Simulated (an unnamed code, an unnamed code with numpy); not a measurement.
# Carriers in SrC2, part 3 of 3

How do electrons and holes move in SrC2? Find the band edges, their curvature and the transport coefficients against doping.

unnamed code; DFT PBEsol, scalar-relativistic, plane waves, PAW; PAW set soft_1.

So far, gap on the ground-state mesh (eV): step 2 (a first look on a coarse mesh) 1.82; step 3 (relaxing the atoms, k-mesh 10×10×10, smearing width 0.02 eV) 1.55; step 7 (k-mesh 10×10×10, smearing width 0.01 eV, other band count) 1.55.

## 8. Boltzmann transport at constant relaxation time

Boltzmann transport with one relaxation time: doping only moves the chemical potential, and τ drops out of the Seebeck and Hall coefficients.

This step: DFT PBEsol, scalar-relativistic, plane waves, PAW; PAW set soft_1 (unnamed code with numpy post-processing).

Numbers from this step:

```yaml
hole_density_of_states_mass_at_300_k: 5.14 m_e, all valleys
electron_density_of_states_mass_at_300_k: 0.883 m_e, all valleys; rough where light
gap_used: 1.548 eV
```

Rigid bands, constant relaxation time; rows that the mesh does not resolve are left out; y agrees with x. Transport, by row, the first 40 of 48 rows:

```
T (K)  doping (cm^-3, + holes)  mu - E_VBM (eV)  S x (uV/K)  S z (uV/K)  sigma/tau x (1/(Ω m s))  sigma/tau z (1/(Ω m s))  kappa_e/tau x (W/(m K s))  kappa_e/tau z (W/(m K s))  S² sigma/tau x (W/(m K² s))  S² sigma/tau z (W/(m K² s))  R_H, B along z (cm³/C)  Lorenz number (1e-8 V²/K²)  conductivity mass (m_e)  minority/majority carriers  mean S with tau ~ 1/DOS (uV/K)
  300                 -1.00e21             1.94       -27.7       -27.7                  4.54e19                  7.25e19                    3.27e14                    5.23e14                      3.47e10                      5.57e10                -0.00422                         2.4                    0.518                    7.60e-34                           -17.3
  300                 -3.00e20            1.725       -59.4       -59.1                  1.40e19                  2.28e19                    9.70e13                    1.57e14                      4.94e10                      7.96e10                 -0.0141                         2.3                    0.499                    1.00e-29                           -38.9
  300                 -1.00e20            1.628      -111.2      -114.8                  4.80e18                  7.66e18                    3.05e13                    4.82e13                      5.94e10                      1.01e11                 -0.0418                        2.11                     0.49                    1.30e-27                           -82.2
  300                 -3.00e19             1.57      -193.3      -199.2                  1.48e18                  2.27e18                    8.61e12                    1.34e13                      5.51e10                      9.01e10                  -0.137                        1.96                    0.486                    4.10e-26                          -155.9
  300                 -1.00e19            1.533      -280.7      -287.2                  4.96e17                  7.54e17                    2.79e12                    4.33e12                      3.91e10                      6.21e10                  -0.409                        1.89                    0.484                    5.10e-25                          -239.1
  300                 -3.00e18            1.499      -381.7      -388.4                  1.49e17                  2.26e17                    8.29e11                    1.28e12                      2.18e10                      3.40e10                   -1.36                        1.87                    0.484                    6.40e-24                          -338.3
  300                 -1.00e18             1.47      -475.6      -482.4                  4.99e16                  7.52e16                    2.75e11                    4.26e11                      1.13e10                      1.75e10                   -4.08                        1.86                    0.483                    6.00e-23                          -431.6
  300                 -1.00e17             1.41      -673.6      -680.5                  4.99e15                  7.51e15                    2.75e10                    4.25e10                       2.26e9                       3.48e9                   -40.8                        1.86                    0.483                    6.00e-21                          -629.4
  300                  1.00e17           0.2063       905.2       910.9                  6.72e14                  1.70e15                     3.54e9                    1.17e10                       5.50e8                       1.41e9                    64.1                        2.06                     2.78                    6.00e-21                           857.1
  300                  1.00e18           0.1467       706.8       712.5                  6.72e15                  1.70e16                    3.54e10                    1.17e11                       3.35e9                       8.65e9                    6.41                        2.06                     2.78                    6.00e-23                           658.7
  300                  3.00e18           0.1183       612.2       617.9                  2.02e16                  5.11e16                    1.06e11                    3.52e11                       7.55e9                      1.95e10                    2.14                        2.06                     2.78                    6.70e-24                           564.1
  300                  1.00e19            0.087       508.6       514.5                  6.72e16                  1.70e17                    3.55e11                    1.17e12                      1.74e10                      4.51e10                   0.641                        2.06                     2.78                    6.00e-25                           460.7
  300                  3.00e19           0.0579       414.3       420.6                  2.02e17                  5.10e17                    1.07e12                    3.54e12                      3.46e10                      9.03e10                   0.214                        2.07                     2.78                    6.50e-26                             367
  300                  1.00e20           0.0247       311.9       319.8                  6.72e17                  1.70e18                    3.59e12                    1.20e13                      6.54e10                      1.73e11                   0.064                         2.1                     2.78                    5.40e-27                           266.5
  300                  3.00e20          -0.0096       221.1       233.3                  2.02e18                  5.06e18                    1.10e13                    3.72e13                      9.87e10                      2.76e11                  0.0213                        2.17                     2.79                    4.80e-28                             180
  300                  1.00e21          -0.0604       130.1       156.7                  6.63e18                  1.72e19                    3.91e13                    1.37e14                      1.12e11                      4.22e11                 0.00635                        2.36                     2.78                    2.00e-29                            96.5
  600                 -1.00e21            1.935       -54.5       -54.2                  4.51e19                  7.23e19                    6.24e14                    9.99e14                      1.34e11                      2.13e11                -0.00422                         2.3                     0.52                    5.00e-17                           -34.3
  600                 -3.00e20            1.713      -110.4      -109.9                  1.39e19                  2.26e19                    1.78e14                    2.85e14                      1.70e11                      2.72e11                 -0.0141                        2.12                    0.503                    1.20e-14                           -78.5
  600                 -1.00e20            1.603      -183.4      -185.3                  4.73e18                  7.60e18                    5.62e13                    8.87e13                      1.59e11                      2.61e11                  -0.042                        1.96                    0.496                    3.10e-13                          -144.9
  600                 -3.00e19            1.521      -278.1      -281.4                  1.44e18                  2.28e18                    1.63e13                    2.56e13                      1.11e11                      1.80e11                  -0.139                        1.89                    0.493                    5.00e-12                          -235.8
  600                 -1.00e19            1.458        -370      -373.8                  4.80e17                  7.59e17                    5.39e12                    8.42e12                      6.57e10                      1.06e11                  -0.416                        1.86                    0.492                    5.00e-11                          -326.3
  600                 -3.00e18            1.394      -472.8      -476.7                  1.44e17                  2.28e17                    1.61e12                    2.52e12                      3.22e10                      5.17e10                   -1.39                        1.85                    0.491                    5.80e-10                          -428.5
  600                 -1.00e18            1.336      -567.2      -571.2                  4.81e16                  7.59e16                    5.36e11                    8.37e11                      1.55e10                      2.47e10                   -4.16                        1.85                    0.491                     5.30e-9                          -522.7
  600                 -1.00e17            1.217      -765.5      -769.5                  4.81e15                  7.59e15                    5.36e10                    8.37e10                       2.82e9                       4.49e9                   -41.6                        1.85                    0.491                     5.30e-7                          -720.9
  600                  1.00e17           0.4702       987.3        1035                  6.05e14                  1.92e15                     5.39e9                    2.52e10                       5.89e8                       2.05e9                      64                        1.92                      2.7                     5.30e-7                             954
  600                  1.00e18           0.3512       788.9       836.2                  6.05e15                  1.92e16                    5.38e10                    2.52e11                       3.76e9                      1.34e10                     6.4                        1.92                      2.7                     5.30e-9                           755.7
  600                  3.00e18           0.2943       694.3       741.5                  1.81e16                  5.75e16                    1.61e11                    7.56e11                       8.74e9                      3.16e10                    2.13                        1.92                      2.7                    5.90e-10                           661.1
  600                  1.00e19           0.2319       590.6       637.9                  6.04e16                  1.92e17                    5.38e11                    2.52e12                      2.11e10                      7.81e10                    0.64                        1.92                      2.7                    5.30e-11                           557.4
  600                  3.00e19           0.1747       496.1       543.5                  1.81e17                  5.76e17                    1.61e12                    7.56e12                      4.46e10                      1.70e11                   0.213                        1.91                      2.7                    5.90e-12                           463.1
  600                  1.00e20           0.1112       392.8       440.7                  6.02e17                  1.93e18                    5.38e12                    2.52e13                      9.29e10                      3.74e11                  0.0639                        1.91                      2.7                    5.20e-13                           360.6
  600                  3.00e20           0.0506       299.5       348.6                  1.79e18                  5.83e18                    1.61e13                    7.54e13                      1.61e11                      7.08e11                  0.0213                        1.91                      2.7                    5.30e-14                           269.4
  600                  1.00e21          -0.0242       200.7       252.3                  5.77e18                  2.01e19                    5.30e13                    2.49e14                      2.32e11                      1.28e12                 0.00635                        1.87                     2.67                    3.80e-15                           177.2
  900                 -1.00e21            1.926       -79.5       -78.7                  4.48e19                  7.17e19                    8.90e14                    1.41e15                      2.83e11                      4.44e11                -0.00422                         2.2                    0.524                    2.90e-11                           -51.5
  900                 -3.00e20            1.692      -150.1      -149.5                  1.38e19                  2.23e19                    2.52e14                    4.02e14                      3.12e11                      4.99e11                 -0.0141                        2.01                    0.507                     1.90e-9                          -112.3
  900                 -1.00e20            1.562      -231.8      -232.4                  4.67e18                  7.51e18                    8.09e13                    1.28e14                      2.51e11                      4.06e11                 -0.0421                        1.91                    0.502                     3.10e-8                          -189.1
  900                 -3.00e19            1.453      -330.4      -331.7                  1.41e18                  2.26e18                    2.38e13                    3.75e13                      1.54e11                      2.49e11                   -0.14                        1.86                    0.499                     4.30e-7                          -285.5
  900                 -1.00e19            1.363      -423.6      -425.1                  4.71e17                  7.53e17                    7.90e12                    1.24e13                      8.45e10                      1.36e11                  -0.419                        1.85                    0.499                     4.10e-6                          -377.9
  900                 -3.00e18            1.268      -526.8      -528.4                  1.41e17                  2.26e17                    2.37e12                    3.73e12                      3.92e10                      6.31e10                    -1.4                        1.85                    0.498                     4.60e-5                          -480.9
  900                 -1.00e18            1.182      -621.2      -622.7                  4.72e16                  7.54e16                    7.97e11                    1.28e12                      1.82e10                      2.92e10                   -4.19                        1.88                    0.498                     4.20e-4                          -575.3
  900                 -1.00e17            1.006      -807.2      -794.8                  4.93e15                  7.92e15                    1.67e11                    4.85e11                       3.21e9                       5.00e9                   -39.9                        5.12                        -                       0.039                          -769.3
```

Mean of the diagonal. Table of Seebeck coefficient by p-type doping:

```
p-type doping (cm^-3)  300 K (μV/K)  600 K (μV/K)  900 K (μV/K)
               1.0e17           907          1003           585
               1.0e18           709           805           841
               3.0e18           614           710           752
               1.0e19           510           606           649
               3.0e19           416           512           554
               1.0e20           315           409           451
               3.0e20           225           316           357
               1.0e21           139           218           255
```

The density of states has structure finer than the step of the table below, so its rows give means over 0.2 eV, whole bins alone (the curve runs from -1.5 to 3.04 eV). Peaks (eV: height): -1.00: 1.96, -0.20: 3.60.

Density of states against energy, zero at the valence-band maximum; means over each step:

```
energy (eV)  density of states (states/eV/cell)
       -1.4                                3.39
       -1.2                                2.11
       -1.0                                1.47
       -0.8                                1.38
       -0.6                                1.72
       -0.4                                2.52
       -0.2                                2.96
        0.0                               0.477
        0.2                                   0
        0.4                                   0
        0.6                                   0
        0.8                                   0
        1.0                                   0
        1.2                                   0
        1.4                                   0
        1.6                              0.0663
        1.8                               0.175
        2.0                               0.245
        2.2                               0.313
        2.4                               0.381
        2.6                               0.444
        2.8                               0.507
```

Settings: bands on 14×14×14 points, 1500 star functions (5 a point), sums on 81×81×99; no shift of the gap.

The thermal density-of-states mass of electrons, 0.88 mₑ, agrees with 0.89 mₑ from the curvature and the valley count.

## 9. What came out

- gap: 1.548 eV, indirect
- valence-band maximum: Γ–M at 0.76
- conduction-band minimum: X
- electron masses (mₑ): 0.35, 0.366, 1.36
- electron valleys: 2
- hole masses (mₑ): 1.35, 4.22, 4.22
- hole valleys: 2
- Seebeck coefficient at 300 K, n-type 1e19 cm⁻³ (x, y, z): -281, -281, -287 µV/K
- Seebeck coefficient at 300 K, p-type 1e19 cm⁻³ (x, y, z): 509, 509, 514 µV/K

**Reading.** SrC2 has an indirect gap of 1.55 eV at this level, from Γ–M at 0.76 to X, with conductivity masses of 0.47 mₑ (from the curvature) for electrons and 2.5 mₑ for holes. The conduction valley is strongly anisotropic: its heaviest mass is 3.9 times its lightest. At 1e20 cm⁻³ and 300 K the power factor over τ is larger for holes, by a factor of 1.4; equal relaxation times are assumed, which favours heavy bands. Between 1e17 and 1e18 cm⁻³ the Seebeck coefficient of holes falls by 198 µV/K, the (k/e) ln 10 = 198 µV/K a decade of a non-degenerate gas. Semilocal functionals usually give gaps that are too small, and light masses that are too light along with them. Spin–orbit coupling is left out, which can shift and split bands of the heavier elements. The cell is held at the given size, where this functional leaves a pressure of -1.5 GPa; gaps, masses and elastic constants belong to that cell. The PAW files were made for PBE, whichever functional acts on the valence electrons.

Wall times in the study that this comes from, which may hold more runs than are used here (unnamed code, PBEsol, SrC2, 3 atoms, cutoff 420 eV), all on 4 threads of Arm Neoverse V2, shared host:

| run | k-mesh | dense mesh | runs | wall time |
| --- | --- | --- | --- | --- |
| SCF | 6×6×6 | – | 1 | 0.51 s |
| relaxation of atoms | 10×10×10 | – | 1 | 5.3 s |
| SCF, dense-mesh levels and bands, from a saved state | 10×10×10 | 14×14×14 | 1 | 3 s |
| SCF and states at listed k-points, from a saved state | 10×10×10 | – | 3 | 1.5 to 2.2 s each |

Each time is that of one step. Some steps read the files of earlier runs, which need not all be listed here.

[Launcher and loader lines and one remark on files are left out of these logs.]

[Logs are printed without paths, hosts, clocks, repeated set-up lines and the standing remarks that a program may print on its own settings, such as how far it seeks lower states.]

[Hosts, paths, dates, database ids (printed as entryN), source tags and the programs' standing remarks are cut or masked in the printed files.]
